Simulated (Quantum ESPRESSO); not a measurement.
# Bands by layer and vacuum level of the (110) face of bcc K (4-atom slab), part 3 of 6

Wanted: the bands by layer, the work function or ionisation potential, and valence spectra of the (110) face of bcc K (4-atom slab).

Quantum ESPRESSO 7.5; DFT, PBEsol, plane waves, ultrasoft GBRV pseudopotentials, scalar-relativistic.

So far, work function, upper face (eV): step 4 (planar potential and vacuum level) 2.42.

### Step 5. Projected DOS and spectra

projwfc.x splits the states by atom and shell, which the spectra need, since each shell has its own cross section.

The input, projwfc.in:

```
&projwfc
  prefix = 'pes'
  outdir = './tmp'
  filpdos = 'pes'
  ngauss = 0
  degauss = 0.01102
  DeltaE = 0.05
  Emin = -29.71
  Emax = 12.29
/
```

Launch:

```console
> OMP_NUM_THREADS=1 mpirun -n 4 projwfc.x -in projwfc.in > projwfc.out
```

The log of the run:

```text
[banner, memory and clock lines left out]
Program PROJWFC v.7.5 starts

          URL

     ./tmp/pes.save/

     IMPORTANT: XC functional enforced from input :
     Exchange-correlation= PBESOL
                           (   1   4  10   8   0   0   0)
     Any further DFT definition will be discarded
     Please, verify this is what you really want

     negative rho (up, down):  1.649E-08 0.000E+00

     Gaussian broadening (read from input): ngauss,degauss=   0    0.011020

     Calling projwave ....
     one sub-group per band group will be used

     linear algebra parallelized on   4 procs

  Problem Sizes
  natomwfc =           32
  nx       =           16
  nbnd     =           34
  nkstot   =          100
  npwx     =         3394
  nkb      =           72

     Atomic states used for projection
     (read from pseudopotential files):

     state #   1: atom   1 (K  ), wfc  1 (l=0 m= 1)
     state #   2: atom   1 (K  ), wfc  2 (l=1 m= 1)
     state #   3: atom   1 (K  ), wfc  2 (l=1 m= 2)
     state #   4: atom   1 (K  ), wfc  2 (l=1 m= 3)
     state #   5: atom   1 (K  ), wfc  3 (l=0 m= 1)
     state #   6: atom   1 (K  ), wfc  4 (l=1 m= 1)
     state #   7: atom   1 (K  ), wfc  4 (l=1 m= 2)
     state #   8: atom   1 (K  ), wfc  4 (l=1 m= 3)
     state #   9: atom   2 (K  ), wfc  1 (l=0 m= 1)
     state #  10: atom   2 (K  ), wfc  2 (l=1 m= 1)
     state #  11: atom   2 (K  ), wfc  2 (l=1 m= 2)
     state #  12: atom   2 (K  ), wfc  2 (l=1 m= 3)
     state #  13: atom   2 (K  ), wfc  3 (l=0 m= 1)
     state #  14: atom   2 (K  ), wfc  4 (l=1 m= 1)
     state #  15: atom   2 (K  ), wfc  4 (l=1 m= 2)
     state #  16: atom   2 (K  ), wfc  4 (l=1 m= 3)
[...]
state #  25: atom   4 (K  ), wfc  1 (l=0 m= 1)
     state #  26: atom   4 (K  ), wfc  2 (l=1 m= 1)
     state #  27: atom   4 (K  ), wfc  2 (l=1 m= 2)
     state #  28: atom   4 (K  ), wfc  2 (l=1 m= 3)
     state #  29: atom   4 (K  ), wfc  3 (l=0 m= 1)
     state #  30: atom   4 (K  ), wfc  4 (l=1 m= 1)
     state #  31: atom   4 (K  ), wfc  4 (l=1 m= 2)
     state #  32: atom   4 (K  ), wfc  4 (l=1 m= 3)

 k =   0.0000000000  0.0000000000  0.0000000000
==== e(   1) =   -31.90503 eV ====
     psi = 0.490*[#   1]+0.490*[#  25]+0.006*[#  14]+0.006*[#  22]+0.002*[#  13]
          +0.002*[#  21]+0.001*[#   5]+0.001*[#  29]
    |psi|^2 = 1.000
==== e(   2) =   -31.90503 eV ====
     psi = 0.489*[#   1]+0.489*[#  25]+0.009*[#  14]+0.009*[#  22]+0.001*[#   5]
          +0.001*[#  29]
    |psi|^2 = 1.000
==== e(   3) =   -31.68265 eV ====
     psi = 0.482*[#   9]+0.482*[#  17]+0.007*[#   6]+0.007*[#  14]+0.007*[#  22]
          +0.007*[#  30]+0.002*[#  13]+0.002*[#  21]+0.002*[#   5]+0.002*[#  29]

    |psi|^2 = 1.000
==== e(   4) =   -31.68022 eV ====
     psi = 0.488*[#   9]+0.488*[#  17]+0.008*[#  14]+0.008*[#  22]+0.004*[#   6]
          +0.004*[#  30]
    |psi|^2 = 1.000
==== e(   5) =   -15.45722 eV ====
     psi = 0.491*[#   2]+0.491*[#  26]+0.003*[#  10]+0.003*[#  14]+0.003*[#  18]
          +0.003*[#  22]+0.001*[#  13]+0.001*[#  21]
    |psi|^2 = 1.000
==== e(   6) =   -15.45714 eV ====
     psi = 0.492*[#   2]+0.492*[#  26]+0.003*[#  14]+0.003*[#  22]+0.003*[#  10]
          +0.003*[#  18]
    |psi|^2 = 1.000
==== e(   7) =   -15.40776 eV ====
     psi = 0.324*[#   4]+0.324*[#  28]+0.162*[#   3]+0.162*[#  27]+0.009*[#   8]
          +0.009*[#  32]+0.005*[#   7]+0.005*[#  31]
    |psi|^2 = 1.000
==== e(   8) =   -15.40762 eV ====
     psi = 0.324*[#   4]+0.324*[#  28]+0.162*[#   3]+0.162*[#  27]+0.009*[#   8]
          +0.009*[#  32]+0.005*[#   7]+0.005*[#  31]
    |psi|^2 = 1.000
==== e(   9) =   -15.40179 eV ====
     psi = 0.326*[#   3]+0.326*[#  27]+0.163*[#   4]+0.163*[#  28]+0.007*[#   7]
          +0.007*[#  31]+0.004*[#   8]+0.004*[#  32]
    |psi|^2 = 1.000
==== e(  10) =   -15.40173 eV ====
     psi = 0.326*[#   3]+0.326*[#  27]+0.163*[#   4]+0.163*[#  28]+0.007*[#   7]
          +0.007*[#  31]+0.004*[#   8]+0.004*[#  32]
    |psi|^2 = 1.000
==== e(  11) =   -15.23709 eV ====
     psi = 0.488*[#  10]+0.488*[#  18]+0.004*[#  14]+0.004*[#  22]+0.004*[#   2]
          +0.004*[#  26]+0.002*[#   6]+0.002*[#  30]+0.001*[#  13]+0.001*[#  21]

    |psi|^2 = 1.000
==== e(  12) =   -15.20535 eV ====
     psi = 0.325*[#  12]+0.325*[#  20]+0.162*[#  11]+0.162*[#  19]+0.008*[#  16]
          +0.008*[#  24]+0.004*[#  15]+0.004*[#  23]
    |psi|^2 = 1.000
==== e(  13) =   -15.19924 eV ====
     psi = 0.488*[#  10]+0.488*[#  18]+0.003*[#   6]+0.003*[#  30]+0.003*[#  14]
          +0.003*[#  22]+0.003*[#   2]+0.003*[#  26]+0.002*[#   5]+0.002*[#  29]
          +0.001*[#  13]+0.001*[#  21]
    |psi|^2 = 1.000
==== e(  14) =   -15.19273 eV ====
     psi = 0.323*[#  12]+0.323*[#  20]+0.162*[#  11]+0.162*[#  19]+0.010*[#  16]
          +0.010*[#  24]+0.005*[#  15]+0.005*[#  23]
    |psi|^2 = 1.000
==== e(  15) =   -15.18599 eV ====
     psi = 0.324*[#  11]+0.324*[#  19]+0.162*[#  12]+0.162*[#  20]+0.009*[#  15]
          +0.009*[#  23]+0.004*[#  16]+0.004*[#  24]
    |psi|^2 = 1.000
==== e(  16) =   -15.18594 eV ====
     psi = 0.328*[#  11]+0.328*[#  19]+0.164*[#  12]+0.164*[#  20]+0.006*[#  15]
          +0.006*[#  23]+0.003*[#  16]+0.003*[#  24]
    |psi|^2 = 1.000
[...]
+0.019*[#  30]+0.007*[#   9]+0.007*[#  17]+0.003*[#  14]+0.003*[#  22]
          +0.002*[#   1]+0.002*[#  25]
[...]
+0.095*[#  21]+0.006*[#   1]+0.006*[#  25]+0.004*[#   6]+0.004*[#  30]
          +0.003*[#   9]+0.003*[#  17]+0.001*[#  10]+0.001*[#  18]
[...]
+0.065*[#  21]+0.035*[#   6]+0.035*[#  30]+0.003*[#   1]+0.003*[#  25]
          +0.003*[#  10]+0.003*[#  18]+0.003*[#   9]+0.003*[#  17]
[...]
+0.121*[#  29]+0.011*[#  14]+0.011*[#  22]+0.002*[#   2]+0.002*[#  26]
          +0.002*[#   9]+0.002*[#  17]
[...]
+0.006*[#  18]+0.005*[#   5]+0.005*[#  29]+0.003*[#  13]+0.003*[#  21]
          +0.002*[#   2]+0.002*[#  26]
[...]
+0.020*[#  29]+0.003*[#   9]+0.003*[#  17]+0.001*[#  10]+0.001*[#  18]

[...]
+0.046*[#  21]+0.016*[#   6]+0.016*[#  30]+0.004*[#   9]+0.004*[#  17]
          +0.002*[#   1]+0.002*[#  25]+0.002*[#   2]+0.002*[#  26]
[...]
+0.017*[#  21]+0.006*[#   5]+0.006*[#  29]+0.002*[#   9]+0.002*[#  17]

[...]
+0.015*[#  29]+0.002*[#   1]+0.002*[#   9]+0.002*[#  25]+0.002*[#  10]
          +0.002*[#  17]+0.002*[#  18]+0.001*[#   2]+0.001*[#  26]
[...]
psi = 0.003*[#   5]+0.003*[#  29]+0.002*[#  14]+0.002*[#  22]
[...]
+0.003*[#  18]
[...]
+0.002*[#  18]
[...]
+0.001*[#  28]
[...]
+0.001*[#  28]
[...]
+0.001*[#  11]+0.001*[#  13]+0.001*[#  19]+0.001*[#  21]
[...]
+0.002*[#  16]+0.002*[#  24]+0.001*[#   2]+0.001*[#  26]
[...]
+0.001*[#  13]+0.001*[#  21]+0.001*[#   8]+0.001*[#  32]
[...]
+0.001*[#   9]+0.001*[#  17]+0.001*[#  14]+0.001*[#  22]
[...]
+0.001*[#  18]+0.002*[#  24]
[...]
+0.002*[#   7]+0.002*[#  31]
[...]
+0.003*[#  14]+0.003*[#  22]+0.003*[#  15]+0.003*[#  23]
[...]
k =   0.0000000000  0.2272843329  0.0000000000
[...]
+0.002*[#  21]+0.001*[#  24]+0.001*[#   2]+0.001*[#  26]
[...]
+0.001*[#   6]+0.001*[#  30]
[...]
+0.001*[#   2]+0.001*[#  26]+0.001*[#  16]+0.001*[#  24]
[...]
+0.004*[#   5]+0.004*[#  29]+0.002*[#  15]+0.002*[#  23]
[...]
+0.004*[#   5]+0.004*[#  29]+0.002*[#   2]+0.002*[#  26]
[...]
+0.003*[#   1]+0.003*[#  25]+0.001*[#   7]+0.001*[#  31]
[...]
+0.003*[#   9]+0.003*[#  17]+0.002*[#  14]+0.002*[#  22]
[...]
k =   0.0000000000  0.3030457772  0.0000000000
[...]
+0.001*[#  21]+0.001*[#  32]
[...]
+0.001*[#  24]+0.001*[#  28]
[...]
+0.001*[#  11]+0.001*[#  19]
[...]
k =   0.0000000000  0.3788072215  0.0000000000
[...]
k =   0.0000000000  0.4545686657  0.0000000000
[...]
psi = 0.496*[#   9]+0.496*[#  17]+0.002*[#   8]+0.002*[#  32]
[...]
k =   0.0000000000 -0.5303301100  0.0000000000
[...]
psi = 0.497*[#   1]+0.497*[#  25]+0.002*[#  16]+0.002*[#  24]
[...]
psi = 0.497*[#   1]+0.497*[#  25]+0.002*[#  16]+0.002*[#  24]
[...]
k =   0.0714285714  0.1010152337  0.0000000000
[...]
k =   0.0714285714  0.1767766780  0.0000000000
[...]
k =   0.0714285714  0.2525381222  0.0000000000
[...]
psi = 0.496*[#   4]+0.496*[#  28]+0.002*[#   5]+0.002*[#  29]
[...]
psi = 0.496*[#   4]+0.496*[#  28]+0.001*[#   5]+0.001*[#  29]
[...]
psi = 0.493*[#   3]+0.493*[#  27]+0.006*[#   7]+0.006*[#  31]
[...]
psi = 0.493*[#   3]+0.493*[#  27]+0.006*[#   7]+0.006*[#  31]
[...]
k =   0.0714285714  0.3282995665  0.0000000000
[...]
+0.011*[#   7]+0.011*[#  31]+0.006*[#   6]+0.006*[#  30]+0.
[... cut ...]
20]+0.004*[#  15]+0.004*[#  23]+0.002*[#   2]+0.002*[#  26]
[...]
psi = 0.360*[#  12]+0.360*[#  20]+0.136*[#  10]+0.136*[#  18]
[...]
+0.001*[#   1]+0.001*[#  25]
[...]
+0.001*[#  10]+0.001*[#  18]
[...]
+0.017*[#  13]+0.017*[#  21]+0.009*[#   7]+0.009*[#  31]
[...]
+0.003*[#  15]+0.003*[#  23]
[...]
+0.010*[#   6]+0.010*[#  30]+0.009*[#   7]+0.009*[#  31]
[...]
+0.002*[#   7]+0.002*[#  31]
[...]
+0.003*[#  15]+0.003*[#  23]+0.002*[#   6]+0.002*[#  30]
[...]
+0.003*[#   6]+0.003*[#  30]+0.001*[#   5]+0.001*[#  29]
[...]
k =   0.4285714286  0.3788070691  0.0000000000
[...]
+0.002*[#  29]+0.001*[#  15]
[...]
+0.001*[#   7]+0.001*[#  31]
[...]
psi = 0.496*[#   2]+0.496*[#  26]+0.002*[#  15]+0.002*[#  23]
[...]
psi = 0.496*[#   2]+0.496*[#  26]+0.001*[#  15]+0.001*[#  23]
[...]
psi = 0.497*[#   4]+0.497*[#  28]
[...]
psi = 0.497*[#   4]+0.497*[#  28]
[...]
+0.001*[#  25]+0.001*[#  27]
[...]
+0.001*[#  32]
[...]
+0.004*[#  16]+0.004*[#  24]+0.003*[#   7]+0.003*[#  31]
[...]
+0.001*[#  31]
[...]
+0.005*[#   7]+0.005*[#  31]+0.004*[#  16]+0.004*[#  24]
[...]
+0.001*[#  25]
[...]
+0.003*[#  15]+0.003*[#  23]+0.002*[#  16]+0.002*[#  24]
[...]
k =   0.4285714286  0.4545685134  0.0000000000
[...]
+0.003*[#  32]+0.001*[#  16]+0.001*[#  24]
[...]
+0.003*[#  32]+0.001*[#  16]+0.001*[#  24]
[...]
+0.001*[#  23]+0.001*[#   8]+0.001*[#  32]
[...]
+0.006*[#  21]+0.001*[#   6]+0.001*[#  30]
[...]
+0.003*[#  31]
[...]
+0.003*[#  31]
[...]
psi = 0.496*[#   2]+0.496*[#  26]+0.001*[#  15]+0.001*[#  23]
[...]
psi = 0.496*[#   2]+0.496*[#  26]
[...]
psi = 0.481*[#   4]+0.481*[#  28]+0.017*[#   3]+0.017*[#  27]
[...]
psi = 0.480*[#   4]+0.480*[#  28]+0.017*[#   3]+0.017*[#  27]
[...]
+0.010*[#  20]+0.004*[#  15]+0.004*[#  23]
[...]
+0.001*[#   6]+0.001*[#  30]
[...]
psi = 0.294*[#  12]+0.294*[#  20]+0.203*[#  10]+0.203*[#  18]
[...]
psi = 0.434*[#  12]+0.434*[#  20]+0.037*[#  11]+0.037*[#  19]+0.026*[#  10]
          +0.026*[#  18]
    |psi|^2 = 1.000
==== e(  15) =   -15.20866 eV ====
     psi = 0.269*[#  10]+0.269*[#  18]+0.193*[#  12]+0.193*[#  20]+0.032*[#  11]
[...]
|psi|^2 = 1.000
==== e(  16) =   -15.19895 eV ====
     psi = 0.447*[#  10]+0.447*[#  18]+0.037*[#  12]+0.037*[#  20]+0.010*[#  11]
          +0.010*[#  19]+0.002*[#  14]+0.002*[#  22]
    |psi|^2 = 1.000
==== e(  17) =     0.73374 eV ====
     psi = 0.255*[#  15]+0.255*[#  23]+0.094*[#  13]+0.094*[#  21]+0.089*[#   7]
[...]
+0.004*[#  11]+0.004*[#  19]+0.002*[#  16]+0.002*[#  24]+0.001*[#   3]
          +0.001*[#  27]
    |psi|^2 = 0.965
==== e(  18) =     1.02275 eV ====
     psi = 0.223*[#   7]+0.223*[#  31]+0.132*[#  16]+0.132*[#  24]+0.069*[#  13]
          +0.069*[#  21]+0.017*[#   8]+0.017*[#  32]+0.012*[#  14]+0.012*[#  22]
          +0.011*[#   5]+0.011*[#  29]+0.003*[#   3]+0.003*[#  27]+0.002*[#   9]
          +0.002*[#  17]+0.002*[#  15]+0.002*[#  23]
    |psi|^2 = 0.942
==== e(  19) =     1.04006 eV ====
     psi = 0.231*[#  15]+0.231*[#  23]+0.074*[#   5]+0.074*[#  29]+0.051*[#  16]
          +0.051*[#  24]+0.045*[#   8]+0.045*[#  32]+0.037*[#   7]+0.037*[#  31]
          +0.017*[#  14]+0.017*[#  22]+0.015*[#   6]+0.015*[#  30]+0.003*[#  11]
          +0.003*[#  19]
    |psi|^2 = 0.951
==== e(  20) =     1.30676 eV ====
     psi = 0.143*[#   7]+0.143*[#  31]+0.125*[#   8]+0.125*[#  32]+0.059*[#  15]
          +0.059*[#  23]+0.051*[#  16]+0.051*[#  24]+0.046*[#  14]+0.046*[#  22]
          +0.017*[#   5]+0.017*[#  29]+0.011*[#  13]+0.011*[#  21]+0.010*[#   6]
          +0.010*[#  30]+0.001*[#   3]+0.001*[#  27]
    |psi|^2 = 0.932
==== e(  21) =     1.56389 eV ====
     psi = 0.124*[#   7]+0.124*[#  31]+0.085*[#   5]+0.085*[#  29]+0.073*[#   8]
          +0.073*[#  32]+0.057*[#  16]+0.057*[#  24]+0.038*[#  14]+0.038*[#  22]
          +0.033*[#  13]+0.033*[#  21]+0.029*[#  15]+0.029*[#  23]
    |psi|^2 = 0.881
==== e(  22) =     1.76054 eV ====
     psi = 0.221*[#   8]+0.221*[#  32]+0.109*[#  16]+0.109*[#  24]+0.059*[#  1
```

It took 3.3 s on 4 MPI ranks of Arm Neoverse V1, shared host.

Numbers from this step:

```yaml
zero_of_energy: Fermi level
share_of_occupied_states_in_no_projected_shell: 0.0015 of the occupied states in the window
dos_at_the_fermi_level: 3.322 states/eV/cell
```

The DOS has structure finer than the step of the table below, so its rows give means over 1 eV, whole bins alone (the curve runs from -17.7 to 3.68 eV). Peaks (eV: height): total -15.6: 52.5, 3.2: 10.7; K 4p 1.6: 4.95; K 4s -0.9: 1.16, -0.1: 1.32, 1.2: 0.877, 2.6: 0.967; K 3p -15.6: 51.9.

Table of DOS by E, zero at the Fermi level; means over each step; values in states/eV/cell:

| E (eV) | total | K 4p | K 4s | K 3p |
| --- | --- | --- | --- | --- |
| -17 | 0 | 0 | 0 | 0 |
| -16 | 17.6 | 0.155 | 0.0199 | 17.5 |
| -15 | 6.35 | 0.0670 | 0.00783 | 6.28 |
| -14 | 0 | 0 | 0 | 0 |
| -13 | 0 | 0 | 0 | 0 |
| -12 | 0 | 0 | 0 | 0 |
| -11 | 0 | 0 | 0 | 0 |
| -10 | 0 | 0 | 0 | 0 |
| -9 | 0 | 0 | 0 | 0 |
| -8 | 0 | 0 | 0 | 0 |
| -7 | 0 | 0 | 0 | 0 |
| -6 | 0 | 0 | 0 | 0 |
| -5 | 0 | 0 | 0 | 0 |
| -4 | 0 | 0 | 0 | 0 |
| -3 | 0 | 0 | 4.7e-6 | 0 |
| -2 | 0.550 | 0.143 | 0.406 | 0 |
| -1 | 1.98 | 0.975 | 0.992 | 0 |
| 0 | 3.21 | 1.97 | 1.16 | 0 |
| 1 | 5.32 | 3.98 | 0.873 | 0 |
| 2 | 6.80 | 3.98 | 0.850 | 0 |
| 3 | 8.85 | 2.98 | 0.829 | 0 |

Sums over each group's atoms; a table of it gives point samples, which can step over narrow peaks. Table of DOS of the group by E, zero at the Fermi level; 7 of 12 lines; values in states/eV:

| E (eV) | layer 1: K 4p | other layers: K 4p | layer 2: K 4p | layer 3: K 4p | layer 1: K 4s | other layers: K 4s | layer 2: K 4s |
| --- | --- | --- | --- | --- | --- | --- | --- |
| -17 | 0 | 0 | 0 | 0 | 0 | 0 | 0 |
| -16 | 0.0168 | 0.0168 | 0.0111 | 0.0111 | 0.00248 | 0.00248 | 0.00128 |
| -15 | 4.1e-5 | 4.1e-5 | 1.7e-4 | 1.7e-4 | 6.7e-6 | 6.7e-6 | 1.3e-5 |
| -14 | 0 | 0 | 0 | 0 | 0 | 0 | 0 |
| -13 | 0 | 0 | 0 | 0 | 0 | 0 | 0 |
| -12 | 0 | 0 | 0 | 0 | 0 | 0 | 0 |
| -11 | 0 | 0 | 0 | 0 | 0 | 0 | 0 |
| -10 | 0 | 0 | 0 | 0 | 0 | 0 | 0 |
| -9 | 0 | 0 | 0 | 0 | 0 | 0 | 0 |
| -8 | 0 | 0 | 0 | 0 | 0 | 0 | 0 |
| -7 | 0 | 0 | 0 | 0 | 0 | 0 | 0 |
| -6 | 0 | 0 | 0 | 0 | 0 | 0 | 0 |
| -5 | 0 | 0 | 0 | 0 | 0 | 0 | 0 |
| -4 | 0 | 0 | 0 | 0 | 0 | 0 | 0 |
| -3 | 0 | 0 | 0 | 0 | 0 | 0 | 0 |
| -2 | 0.0177 | 0.0177 | 0.0232 | 0.0232 | 0.0649 | 0.0649 | 0.135 |
| -1 | 0.201 | 0.201 | 0.291 | 0.291 | 0.300 | 0.300 | 0.213 |
| 0 | 0.544 | 0.544 | 0.475 | 0.475 | 0.323 | 0.323 | 0.291 |
| 1 | 1.18 | 1.18 | 0.912 | 0.912 | 0.193 | 0.193 | 0.185 |
| 2 | 1.03 | 1.03 | 0.957 | 0.957 | 0.209 | 0.209 | 0.213 |
| 3 | 0.819 | 0.819 | 0.758 | 0.758 | 0.220 | 0.220 | 0.213 |

Simulated valence spectra by photon energy, shown to 13 eV, since a deeper line would dwarf them at some energies; the 100 % can be that line's tail at the edge; this run's widths, added to any smearing of the DOS itself: Gaussian 0.15 eV, Lorentzian 0.2 eV. Table of intensity by binding energy, zero at the Fermi level; values in % of the maximum within 13 eV:

| binding energy (eV) | 21.2 eV | 150 eV | 1486.7 eV | 2984.3 eV | 5950 eV |
| --- | --- | --- | --- | --- | --- |
| -1.0 | 2.29 | 4.13 | 4.01 | 3.34 | 2.90 |
| -0.5 | 5.93 | 6.97 | 7.70 | 7.02 | 6.57 |
| 0.0 | 62.2 | 49.1 | 62.7 | 62.2 | 61.6 |
| 0.5 | 97.1 | 73.8 | 97.9 | 98.6 | 98.8 |
| 1.0 | 89.5 | 65.7 | 92.6 | 95.3 | 96.9 |
| 1.5 | 68.5 | 48.6 | 73.8 | 77.6 | 80.0 |
| 2.0 | 31.2 | 23.0 | 36.2 | 38.3 | 39.6 |
| 2.5 | 4.31 | 6.77 | 7.34 | 6.53 | 5.99 |
| 3.0 | 1.74 | 5.46 | 4.83 | 3.69 | 2.95 |
| 3.5 | 1.01 | 5.35 | 4.33 | 3.03 | 2.19 |
| 4.0 | 0.674 | 5.53 | 4.27 | 2.83 | 1.90 |
| 4.5 | 0.485 | 5.87 | 4.40 | 2.82 | 1.79 |
| 5.0 | 0.368 | 6.32 | 4.66 | 2.91 | 1.78 |
| 5.5 | 0.288 | 6.88 | 5.01 | 3.08 | 1.83 |
| 6.0 | 0.233 | 7.56 | 5.46 | 3.32 | 1.93 |
| 6.5 | 0.192 | 8.37 | 6.00 | 3.62 | 2.07 |
| 7.0 | 0.161 | 9.33 | 6.67 | 4.00 | 2.26 |
| 7.5 | 0.137 | 10.5 | 7.47 | 4.46 | 2.50 |
| 8.0 | 0.118 | 11.9 | 8.44 | 5.03 | 2.80 |
| 8.5 | 0.103 | 13.6 | 9.64 | 5.72 | 3.17 |
| 9.0 | 0.0905 | 15.7 | 11.1 | 6.59 | 3.64 |
| 9.5 | 0.0802 | 18.3 | 13.0 | 7.69 | 4.23 |
| 10.0 | 0.0715 | 21.7 | 15.4 | 9.10 | 5.00 |
| 10.5 | 0.0642 | 26.2 | 18.5 | 11.0 | 6.00 |
| 11.0 | 0.0580 | 32.1 | 22.8 | 13.4 | 7.36 |
| 11.5 | - | 40.4 | 28.7 | 16.9 | 9.24 |
| 12.0 | - | 52.4 | 37.2 | 21.9 | 12.0 |
| 12.5 | - | 70.6 | 50.1 | 29.6 | 16.1 |

Maxima picked by a test of local sharpness, so broad peaks and shoulders can be missing; peaks within 0.45 eV of a curve's cut are left out. Valence peaks, by row:

| photon energy (eV) | binding energy (eV) | height (% of the maximum within 13 eV) | main shell | its share (%) |
| --- | --- | --- | --- | --- |
| 21.2 | 0.5964 | 97.44 | K 4s | 73.47 |
| 21.2 | 0.2464 | 100 | K 4s | 70.64 |
| 150 | 15.65 | 32740 | K 3p | 99.97 |
| 150 | 0.2464 | 76.85 | K 4s | 54.28 |
| 1487 | 15.6 | 22764 | K 3p | 99.96 |
| 1487 | 0.5964 | 98.57 | K 4s | 79.15 |
| 1487 | 0.2464 | 100 | K 4s | 77.16 |
| 2984 | 15.6 | 13407 | K 3p | 99.95 |
| 2984 | 0.5964 | 99.58 | K 4s | 87.75 |
| 2984 | 0.2464 | 100 | K 4s | 86.45 |
| 5950 | 15.6 | 7311 | K 3p | 99.92 |
| 5950 | 0.8964 | 99.88 | K 4s | 94.39 |
| 5950 | 0.5964 | 100 | K 4s | 93.35 |
| 5950 | 0.2464 | 99.76 | K 4s | 92.6 |

Recipe: projected DOS times atomic cross section and asymmetry factor (unpolarised light, 90° from the beam), occupied states only, Fermi edge at 300 K, a Lorentzian width of 0.2 eV growing by 0 eV per eV of binding energy, and a resolution of 0.15 eV. Each atom is damped by exp[−depth/(λ cos θ)], θ = 0° from the normal, λ from the universal curve. Curves are cut 10 eV under the photon energy, above any shell that the free atom's threshold puts out of reach, or at the lower edge of the window: 11.2 eV at 21.2 eV, 17.7 eV at 150 eV, 17.7 eV at 1486.7 eV, 17.7 eV at 2984.3 eV and 17.7 eV at 5950 eV. Matrix elements of the solid and inelastic losses aren't modelled, nor non-dipole terms, which matter above 3 keV.

How the area divides among the shells (%):

| shell | 21.2 eV | 150 eV | 1486.7 eV | 2984.3 eV | 5950 eV |
| --- | --- | --- | --- | --- | --- |
| K 4s | 77.7 | 0.4 | 1.0 | 2.0 | 3.8 |
| K 3p | 0.0 | 99.4 | 98.7 | 97.8 | 96.0 |
| K 4p | 22.3 | 0.2 | 0.2 | 0.2 | 0.2 |

At the Fermi level the DOS is 3.32 states/eV a cell, and on the broadened curves K 4p holds 61 % of the total there.

[end of part 3 of 6]

[Logs are printed without paths, hosts, clocks, repeated set-up lines and the standing remarks that a program may print on its own settings, such as how far it seeks lower states.]

[Hosts, paths, dates, database ids (printed as entryN), source tags and the programs' standing remarks are cut or masked in the printed files.]

[Maps of the electrostatic potential energy from the unnamed code leave out the sawtooth potential of an applied field or a dipole correction, so their vacuum need not be flat; work functions include it.]
